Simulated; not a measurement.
## MgBr2 (model structure): convergence and level of theory in optics

Aim: to see which settings the spectrum of MgBr2 (model structure) depends on, and what each costs. The cell was made here by substitution or stacking, whether or not such a phase is known.

Main program and level: unnamed code; DFT, PBE, plane-wave PAW, default files, scalar-relativistic, independent-particle optical response without local fields.

Most raw output is cut from this account.

## 1. Starting point

The cell holds 3 atoms: 2 Br and 1 Mg. Its edges and angles: a = 3.893 Å, b = 3.893 Å, c = 29.846 Å, α = 90.0°, β = 90.0°, γ = 60.0°. All Mn replaced by Mg in a single layer of MnBr2. Vacuum lies along c. The height across the vacuum is the one that the program set for its solve, not the one typed.

Coordinates:

```cif
data_structure
_symmetry_space_group_name_H-M 'P 1'
_symmetry_Int_Tables_number 1
_cell_length_a 3.8929
_cell_length_b 3.8929
_cell_length_c 29.8461
_cell_angle_alpha 90.000
_cell_angle_beta 90.000
_cell_angle_gamma 60.000
_cell_volume 391.71
loop_
_atom_site_label
_atom_site_type_symbol
_atom_site_fract_x
_atom_site_fract_y
_atom_site_fract_z
_atom_site_occupancy
Br1 Br 0.66667 0.66667 0.26780 1
Br2 Br 0.33333 0.33333 0.36909 1
Mg3 Mg 0.00000 0.00000 0.31845 1
```

## 2. Relaxation

The structure was built or cut out here, so it is relaxed before any spectrum is computed.

This step: DFT, PBE, plane-wave PAW, default files, scalar-relativistic, relaxation.

File input.yaml:

```yaml
crystal:
  lattice:
    - [3.89290179, 0.0, 0.0]
    - [1.94645089, 3.37135184, 0.0]
    - [0.0, 0.0, 19.00877751]
  atoms:
    - { symbol: Br, position: [0.66666667, 0.66666667, 0.42048234] }
    - { symbol: Br, position: [0.33333333, 0.33333333, 0.57951766] }
    - { symbol: Mg, position: [0.0, 0.0, 0.5] }
  periodic: [true, true, false]
kpoints:
  mp_grid: { grid: [8, 8, 1] }
scf:
  occupations: { method: fermi_dirac, width: 0.05 }
hamiltonian:
  xc: pbe
  pseudopotentials: { kind: paw }
output:
  forces: true
  stress: true
relax:
  f_tol: 0.02
  max_steps: 50
  cell: {}
```

Launch:

```bash
> dft run input.yaml --threads 4 --pin off --max-ram 8192MiB --backend cpu --events-out ev --progress --plain --runs-dir out
```

Wall time 5.7 s (4 threads of Intel Xeon Platinum 8259CL at 2.50GHz (Skylake/Cascade Lake), shared host); peak memory 0.65 GiB.

With the open boundary the program solves in a cell lengthened to 29.8 Å along the normal; volumes below are of that cell.

Relaxation path:

```csv
step,energy less that of the first step (eV),largest force component (eV/Å),volume (Å³)
1,0.0000,0.0451,391.71
2,-0.0002,0.0396,391.09
3,-0.0006,0.0020,390.53
4,-0.0006,0.0020,389.95
5*,-0.0006,0.0020,389.95
```

Relaxation steps marked * repeat the geometry before them on a plane-wave basis chosen anew for their cell, so energy and pressure can jump there.

Forces are held to the 12 operations that the run works with; a distortion that breaks them can't arise in this run.

```csv
cell as run,before,after,change
a (Å),3.893,3.884,-0.2 %
b (Å),3.893,3.884,-0.2 %
```

The relaxed structure:

```xyz
3
Lattice="3.8841 0.0000 0.0000 1.9421 3.3638 0.0000 0.0000 0.0000 29.8461" Properties=species:S:1:pos:R:3
Br    3.8841    2.2425    7.9974
Br    1.9421    1.1213   11.0114
Mg    0.0000    0.0000    9.5044
```

The relaxation ends with a largest force component of 0.0020 eV/Å.

## 3. Spectrum

With the density converged, the vertical transitions are summed over the zone.

This step: DFT, PBE, plane-wave PAW, default files, scalar-relativistic, independent-particle optical response without local fields.

File input.yaml:

```yaml
crystal:
  lattice:
    - [3.8841361295, 2.9e-09, 0.0]
    - [1.9420680623, 3.3637605614, 0.0]
    - [0.0, 0.0, 18.01]
  atoms:
    - { symbol: Br, position: [0.6666666667, 0.6666666667, 0.4163261602] }
    - { symbol: Br, position: [0.3333333333, 0.3333333333, 0.5836738398] }
    - { symbol: Mg, position: [0.0, 0.0, 0.5] }
kpoints:
  mp_grid: { grid: [8, 8, 1] }
scf:
  occupations: { method: fixed }
hamiltonian:
  xc: pbe
  pseudopotentials: { kind: paw }
output:
  optics:
    e_range: [0, 20]
    de: 0.05
    sigma: 0.15
    nscf_kmesh: { grid: [15, 15, 1] }
    bands: { spectra_wanted_up_to: 20 }
```

It took 19 s on 4 threads; peak memory 1.4 GiB; 70 s of CPU time.

This step gave:

- static polarisability along x: 1.420 Å
- onset (0.5 % absorbance, or the direct gap if higher): 4.765 eV
- strongest absorbance peak: 9.899 eV
- peak absorbance: 18.76 %
- least direct gap on the mesh: 4.765 eV
- bands summed: 79
- spectra valid up to: 26.59 eV
- program's estimate of the k-sum error in Im epsilon: 0.05 %
- electrons in the f-sum: 16.32

Absorbance of the free sheet, E ∥ x or y against photon energy; read off at these points:

```csv
photon energy (eV),"absorbance of the free sheet, E ∥ x or y (%)"
4.00,0
4.50,0.0158
5.00,2.40
5.50,2.35
6.00,2.91
6.50,9.50
7.00,15.4
7.20,17.6
7.50,13.4
8.00,12.6
8.10,13.2
8.50,14.3
8.60,15.8
9.00,15.0
9.15,16.4
9.50,14.0
9.90,18.8
10.00,18.1
10.50,9.83
11.00,6.70
11.50,6.90
12.00,6.90
12.50,6.34
13.00,5.72
13.50,4.50
14.00,3.17
14.50,2.69
15.00,3.60
15.50,3.42
16.00,2.78
16.50,2.92
17.00,3.04
17.50,3.73
18.00,2.62
18.50,2.35
19.00,2.44
19.50,3.08
20.00,2.76
```

## 4. Functional LDA

The cell stays as it is, so only the potential changes with the functional.

This step: DFT, LDA, plane-wave PAW, default files, scalar-relativistic, independent-particle optical response without local fields.

input.yaml: that of step 3 with these lines changed.

```diff
@@ -14,3 +14,3 @@
 hamiltonian:
-  xc: pbe
+  xc: lda
   pseudopotentials: { kind: paw }
```

Wall time 18 s (4 threads); peak memory 1.3 GiB.

Read-outs, printed or worked out from the files:

- static polarisability along x: 1.496 Å
- onset (0.5 % absorbance, or the direct gap if higher): 4.514 eV
- strongest absorbance peak: 6.988 eV
- peak absorbance: 18.31 %
- least direct gap on the mesh: 4.514 eV
- spectra valid up to: 26.63 eV
- program's estimate of the k-sum error in Im epsilon: 0.06 %
- electrons in the f-sum: 16.34

The absorbance of the free sheet has structure finer than the step of the table below, so its rows give means over 0.5 eV, whole bins alone (the curve runs from 0 to 20 eV). Peaks (eV: height): base run 7.20: 17.6, 8.60: 15.8, 9.15: 16.4, 9.90: 18.8; functional LDA 7.00: 18.3, 7.95: 13.3, 8.50: 15.9, 9.05: 17.4, 9.80: 17.1.

The runs together. Absorbance of the free sheet against photon energy; means over each step:

```csv
photon energy (eV),base run (%),functional LDA (%)
4.0,0,0.00130
4.5,0.185,1.21
5.0,2.18,2.41
5.5,2.36,2.51
6.0,3.00,4.48
6.5,9.47,13.3
7.0,15.9,16.7
7.5,13.6,11.3
8.0,12.0,12.0
8.5,13.7,14.2
9.0,14.9,15.5
9.5,15.0,15.4
10.0,17.2,15.2
10.5,10.2,8.73
11.0,6.74,6.35
11.5,6.80,6.44
12.0,6.82,6.52
12.5,6.43,6.33
13.0,5.82,5.16
13.5,4.36,4.00
14.0,3.22,2.90
14.5,2.78,2.73
15.0,3.48,3.35
15.5,3.42,3.23
16.0,2.81,2.66
16.5,2.91,2.71
17.0,3.19,3.14
17.5,3.51,3.46
18.0,2.65,2.58
18.5,2.47,2.45
19.0,2.67,2.61
19.5,3.01,2.92
```

The static polarisability goes from 1.42 to 1.50 Å, the least direct gap goes from 4.76 to 4.51 eV, the onset goes from 4.76 to 4.51 eV and the strongest peak, at 9.90 eV before, now lies at 6.99 eV (another peak of like height takes the lead), at about the same cost.

## 5. Results

| Quantity | Value |
| --- | --- |
| static polarisability along x | 1.42 Å |
| onset (0.5 % absorbance, or the direct gap if higher) | 4.76 eV |
| strongest absorbance peak | 9.90 eV |
| peak absorbance | 18.8 % |

The static polarisability moves in “functional LDA” (+5 %). Lines 0.15 eV wide carry a tail of absorption under the direct gap, past the threshold already at 4.67 eV. Excitons and phonon-assisted transitions are missing, and so are local fields; PBE gaps are as a rule too small, which pulls the onset down and the polarisability up. In the base run ε includes the program's bounded estimate of what the bands above those summed add. In the base run the cell is 18.0 Å high, and the in-plane polarisability is (ε − 1) times that height over 4π; a run in another cell uses its own height.

[Logs are printed without paths, hosts, clocks, repeated set-up lines and the standing remarks that a program may print on its own settings, such as how far it seeks lower states.]

[Hosts, paths, dates, database ids (printed as entryN), source tags and the programs' standing remarks are cut or masked in the printed files.]
